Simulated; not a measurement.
# Lattice dynamics of Bi2Se3 (Paraguanajuatite, R-3m)

Wanted: phonon frequencies of Bi2Se3 (Paraguanajuatite, R-3m) and what follows from them.

Calculated with an electronic-structure code; DFT PBEsol, scalar-relativistic, plane waves, PAW; PAW set soft_1.

The experiments to compare with:

“Crystal Growth and Magneto-transport of Bi2Se3 Single crystals” (2017, arxiv:1701.06280) reports for Bi2Se3, rhombohedral, by powder XRD, Rietveld refinement (crushed self-flux grown single crystal, 300 K): lattice constant a (a, hexagonal setting) 4.14 ± 0.02 Å [low-precision value, printed uncertainty 0.02 Å]; lattice constant c (c, hexagonal setting) 28.701 ± 0.0007 Å.

For Bi2Se3, rhombohedral alpha (bulk crystal), “Pressure-induced phase transition in Bi2Se3 at 3 GPa: electronic topological transition or not?” (2016, arxiv:1602.05854) quotes earlier work: band gap (bulk band gap, quoted from earlier experiment) about 0.35 eV [literature value quoted in passing; method, temperature and doping not given].

For Bi2Se3, rhombohedral (bulk, quoted from earlier work), “Antioxidative 2D Bismuth Selenide via Halide Passivation for Enhanced Device Stability” (2023, pmc:10383381) quotes earlier work: Raman mode (1Eg (lower Eg mode)) about 37 cm⁻¹ [literature value quoted for bulk]; Raman mode (1A1g (lower A1g mode)) about 72 cm⁻¹ [literature value quoted for bulk]; Raman mode (2Eg (upper Eg mode)) about 132 cm⁻¹ [literature value quoted for bulk]; Raman mode (2A1g (upper A1g mode)) about 174 cm⁻¹ [literature value quoted for bulk].

For Bi2Se3, rhombohedral tetradymite (literature value), “Surface vibrational modes of the topological insulator Bi2Se3 observed by Raman spectroscopy” (2016, arxiv:1611.05926) quotes earlier work: infrared mode (Eu(1) bulk phonon) 61 cm⁻¹ [literature value quoted from Ref. 37; measurement temperature not given here]; infrared mode (Eu(2) bulk phonon) 133 cm⁻¹ [literature value quoted from Ref. 37; measurement temperature not given here].

Most raw output is cut from this account.

## Step 1: The starting structure

It takes space group R-3m (No. 166, trigonal). The conventional cell has a = 4.143 Å, b = 4.143 Å, c = 28.636 Å, α = 90.00°, β = 90.00°, γ = 120.00°. Nearest to Bi lie 6 Se at 2.85 to 3.07 Å. Nearest to Se lie 6 Bi at 3.07 Å. Se has 3 Bi at 2.85 Å nearest. Farther neighbours and most contacts between anions are not listed.

## Step 2: Bringing the structure to rest

Harmonic phonons are second derivatives at a point where the forces vanish, and they are wanted at zero stress, so atoms and cell are relaxed first.

input.yaml

```yaml
crystal:
  lattice:
    - [2.0715, 1.1959810826, 9.5453333333]
    - [-2.0715, 1.1959810826, 9.5453333333]
    - [0.0, -2.3919621653, 9.5453333333]
  atoms:
    - { symbol: Bi, position: [0.4008, 0.4008, 0.4008] }
    - { symbol: Bi, position: [0.5992, 0.5992, 0.5992] }
    - { symbol: Se, position: [0.0, 0.0, 0.0] }
    - { symbol: Se, position: [0.2117, 0.2117, 0.2117] }
    - { symbol: Se, position: [0.7883, 0.7883, 0.7883] }
kpoints:
  mp_grid: { grid: [9, 9, 9] }
hamiltonian:
  xc: pbesol
  pseudopotentials: { kind: paw, paw: { folder: soft_1 }, xc_functional: pbe }
scf:
  occupations: { method: gaussian, width: 0.01 }
output:
  forces: true
  stress: true
  eigenvalues: true
relax:
  adjacent_minimum: "off"
  f_tol: 0.005
  max_steps: 80
  cell: { stress_tol: 0.05 }
```

Run with:

```
> dft run input.yaml --threads 4 --pin off --max-ram 15360MiB --backend cpu --events-out ev --progress --plain --runs-dir out
```

It took 15 s on 4 threads of Intel Xeon 6975P-C (Granite Rapids), shared host; peak memory 0.81 GiB; 57 s of CPU time.

Relaxation path:

```csv
step,energy less that of the first step (eV),largest force component (eV/Å),pressure (GPa),volume (Å³)
1,0.0000,0.1502,-0.32,141.89
2,0.0022,0.2268,0.24,140.22
3,-0.0036,0.0032,-0.02,140.86
4*,-0.0035,0.0032,-0.02,140.86
```

Relaxation steps marked * repeat the geometry before them on a plane-wave basis chosen anew for their cell, so energy and pressure can jump there. Relaxation step 2 was tried and not accepted.

Forces are held to the 12 operations that the run works with; a distortion that breaks them can't arise in this run.

```csv
"conventional cell, symmetrised",before,after,change
a (Å),4.143,4.131,-0.3 %
b (Å),4.143,4.131,-0.3 %
c (Å),28.636,28.598,-0.1 %
volume (Å³/atom),28.38,28.17,-0.7 %
```

The atoms that moved most (Å, as changes of fractional coordinates times the final cell):

```csv
atom,dx,dy,dz,length
Bi2,0.000,0.000,0.014,0.014
Bi1,0.000,0.000,-0.014,0.014
```

Numbers from this step:

* pressure: -0.01777 GPa
* gap on the k-mesh: 0.1234 eV
* volume per atom: 28.17 Å³
* direct gap on mesh: 0.1234 eV

In this step the volume went from 28.38 to 28.17 Å³/atom.

## Step 3: Relaxing to small forces for the phonons

Phonons need a cell at rest on their own settings, so the relaxation is repeated with tight tolerances on forces and stress on the k mesh and occupations of the first response run.

input.yaml, the sections that differ from step 2:

```yaml
crystal:
  lattice:
    - [2.0653576335, 1.1924347857, 9.5327661044]
    - [-2.0653576335, 1.1924347857, 9.5327661044]
    - [0.0, -2.3848695714, 9.5327661044]
  atoms:
    - { symbol: Bi, position: [0.4003049215, 0.4003049215, 0.4003049215] }
    - { symbol: Bi, position: [0.5996950785, 0.5996950785, 0.5996950785] }
    - { symbol: Se, position: [0.0, 0.0, 0.0] }
    - { symbol: Se, position: [0.2115588396, 0.2115588396, 0.2115588396] }
    - { symbol: Se, position: [0.7884411604, 0.7884411604, 0.7884411604] }
relax:
  adjacent_minimum: "off"
  f_tol: 0.001
  max_steps: 60
  cell: { stress_tol: 0.01 }
# kpoints, hamiltonian, scf, output: as in step 2
```

It took 21 s on 4 threads; peak memory 0.81 GiB; 80 s of CPU time.

Step by step:

```csv
step,energy less that of the first step (eV),largest force component (eV/Å),pressure (GPa),volume (Å³)
1,0.0000,0.0032,-0.02,140.86
2,0.0000,0.0044,0.01,140.79
3,0.0000,0.0004,0.01,140.74
4,0.0000,0.0026,-0.04,140.86
5,0.0000,0.0001,0.00,140.76
6*,0.0000,0.0001,0.00,140.76
```

Relaxation steps marked * repeat the geometry before them on a plane-wave basis chosen anew for their cell, so energy and pressure can jump there. Relaxation step 4 was tried and not accepted.

The run keeps the 12 symmetry operations that it works with, so distortions that break them were not tested.

```csv
"conventional cell, symmetrised",before,after,change
a (Å),4.131,4.131,+0.0 %
b (Å),4.131,4.131,+0.0 %
c (Å),28.598,28.570,-0.1 %
volume (Å³/atom),28.17,28.15,-0.1 %
```

Numbers from this step:

```
pressure           : -2.35e-4 GPa
gap on the k-mesh  : 0.1180 eV
volume per atom    : 28.15 Å³
direct gap on mesh : 0.1180 eV
```

The largest force component left is 0.082 meV/Å and the pressure is 0.000 GPa, within the tolerances set. The cell now holds 28.15 Å³/atom.

## Step 4: Linear response at the zone centre

The zone centre is the only wavevector solved here; it holds the modes that light can see, as far as symmetry allows. No field response is asked.

input.yaml, the sections that differ from step 3:

```yaml
crystal:
  lattice:
    - [2.0656121564, 1.1925817345, 9.5232502466]
    - [-2.0656121564, 1.1925817345, 9.5232502466]
    - [0.0, -2.385163469, 9.5232502466]
  atoms:
    - { symbol: Bi, position: [0.4003283629, 0.4003283629, 0.4003283629] }
    - { symbol: Bi, position: [0.5996716371, 0.5996716371, 0.5996716371] }
    - { symbol: Se, position: [0.0, 0.0, 0.0] }
    - { symbol: Se, position: [0.2114900987, 0.2114900987, 0.2114900987] }
    - { symbol: Se, position: [0.7885099013, 0.7885099013, 0.7885099013] }
output:
  eigenvalues: true
phonons:
  method: dfpt
# kpoints, hamiltonian, scf: as in step 3
# relax: removed
```

Elapsed: 4.4 min, on 4 threads; peak memory 4.4 GiB; 17 min of CPU time.

Numbers from this step:

* sum-rule residual before enforcement: 1.60e-4 eV/Å²
* point group: -3m
* highest optical mode at the zone centre (no LO-TO term): 175.9 cm⁻¹
* lowest optical zone-centre mode: 41.76 cm⁻¹

Without the LO-TO term. Patterns of degenerate modes are one choice out of their space. The modes at Γ (shares of kinetic energy by element, %):

```csv
mode,frequency (cm⁻¹),symmetry,Bi %,Se %
1,0.0,acoustic,64,36
2,0.0,acoustic,64,36
3,0.0,acoustic,64,36
4,41.8,Eg,83,17
5,41.8,Eg,83,17
6,70.5,A1g,67,33
7,84.5,Eu,33,67
8,84.5,Eu,33,67
9,133.0,Eu,3,97
10,133.0,Eu,3,97
11,137.2,Eg,17,83
12,137.2,Eg,17,83
13,143.0,A2u,11,89
14,163.6,A2u,25,75
15,175.9,A1g,33,67
```

Displacements in mode 5 (41.8 cm⁻¹), the largest set to 1:
```
Bi1 -0.27 -1.00  0.00
Bi2  0.27  1.00  0.00
Se3  0.00  0.00  0.00
Se4  0.20  0.74  0.00
Se5 -0.20 -0.74  0.00
```

Displacements in mode 10 (133.0 cm⁻¹), the largest set to 1:
```
Bi1  0.00  0.11  0.00
Bi2  0.00  0.11  0.00
Se3 -0.02  1.00  0.00
Se4  0.02 -0.80  0.00
Se5  0.02 -0.80  0.00
```

Before it was imposed, the acoustic sum rule was missed by 1.6e-4 eV/Å². Small misses are needed for a sound result but don't prove that mesh and cutoff are converged. The lowest optical mode is real, 41.8 cm⁻¹.

## Step 5: Outcome

| Property | Result |
| --- | --- |
| space group after relaxation (within 0.01 Å) | R-3m |
| volume per atom | 28.2 Å³ |
| gap on the k-mesh | 0.118 eV |
| highest optical mode at the zone centre (no LO-TO term) | 176 cm⁻¹ |
| lowest optical zone-centre mode | 41.8 cm⁻¹ |
| imaginary modes at Γ (the only wavevector solved) | none |

The structure is stable against zone-centre distortions, since no mode there is imaginary; other wavevectors were not solved, so zone-boundary instabilities are untested. Without the field, the optical modes at Γ span 42 to 176 cm⁻¹. No dispersion was computed. The highest mode in this list at Γ, 175.9 cm⁻¹, has its largest share on Se (67 % of the kinetic energy). Spin-orbit coupling is left out, which can matter for the heavy elements here. The PAW files were made for PBE and serve the other functionals too. These are harmonic frequencies at zero temperature: anharmonic shifts, linewidths and thermal expansion are left out.

Comparison with the measured values:

| quantity | measured | PBEsol, PAW; PAW set soft_1 |
| --- | --- | --- |
| lattice constant a (Å) | 4.14 | 4.131 (-0.2 %) |
| lattice constant c (Å) | 28.701 | 28.570 (-0.5 %) |
| band gap (least gap) (eV) | 0.35 | 0.12 (-0.23 eV) |
| Raman mode, 1Eg (lower Eg mode) (cm⁻¹) | 37 | 42 (+12.9 %) |
| Raman mode, 1A1g (lower A1g mode) (cm⁻¹) | 72 | 70 (-2.1 %) |
| Raman mode, 2Eg (upper Eg mode) (cm⁻¹) | 132 | 137 (+3.9 %) |
| Raman mode, 2A1g (upper A1g mode) (cm⁻¹) | 174 | 176 (+1.1 %) |
| infrared mode, Eu(1) bulk phonon (cm⁻¹) | 61 | 84 (+38.5 %) |
| infrared mode, Eu(2) bulk phonon (cm⁻¹) | 133 | 133 (+0.0 %) |

Measured values from arxiv:1701.06280 (2017), arxiv:1602.05854 (2016), pmc:10383381 (2023) and arxiv:1611.05926 (2016).

How well it matches: Measured modes were matched to the nearest mode of that symmetry; at PBEsol, PAW; PAW set soft_1, 6 of them have a partner, and the computed frequencies miss them by 9.7 % on average (mean signed +9.0 %), which is a clear miss. The lattice constant a is off by -0.2 %: good agreement. The lattice constant c is off by -0.5 %: good agreement. The band gap is off by -0.23 eV. Spin-orbit coupling, left out here, can change the gap with such heavy elements. Zero-point and thermal motion shift the measured gap. The grades are ours: good and fair within 0.7 and 1.5 % for the lattice constant a, 0.8 and 2 % for the lattice constant c, 3 and 7 % for the Raman mode and 3 and 7 % for the infrared mode. For lattice constants, Raman mode and infrared mode the calculation has a static lattice, without zero-point motion or thermal expansion (measured at up to 300 K).

[Logs are printed without paths, hosts, clocks, repeated set-up lines and the standing remarks that a program may print on its own settings, such as how far it seeks lower states.]

[Hosts, paths, dates, database ids (printed as entryN), source tags and the programs' standing remarks are cut or masked in the printed files.]
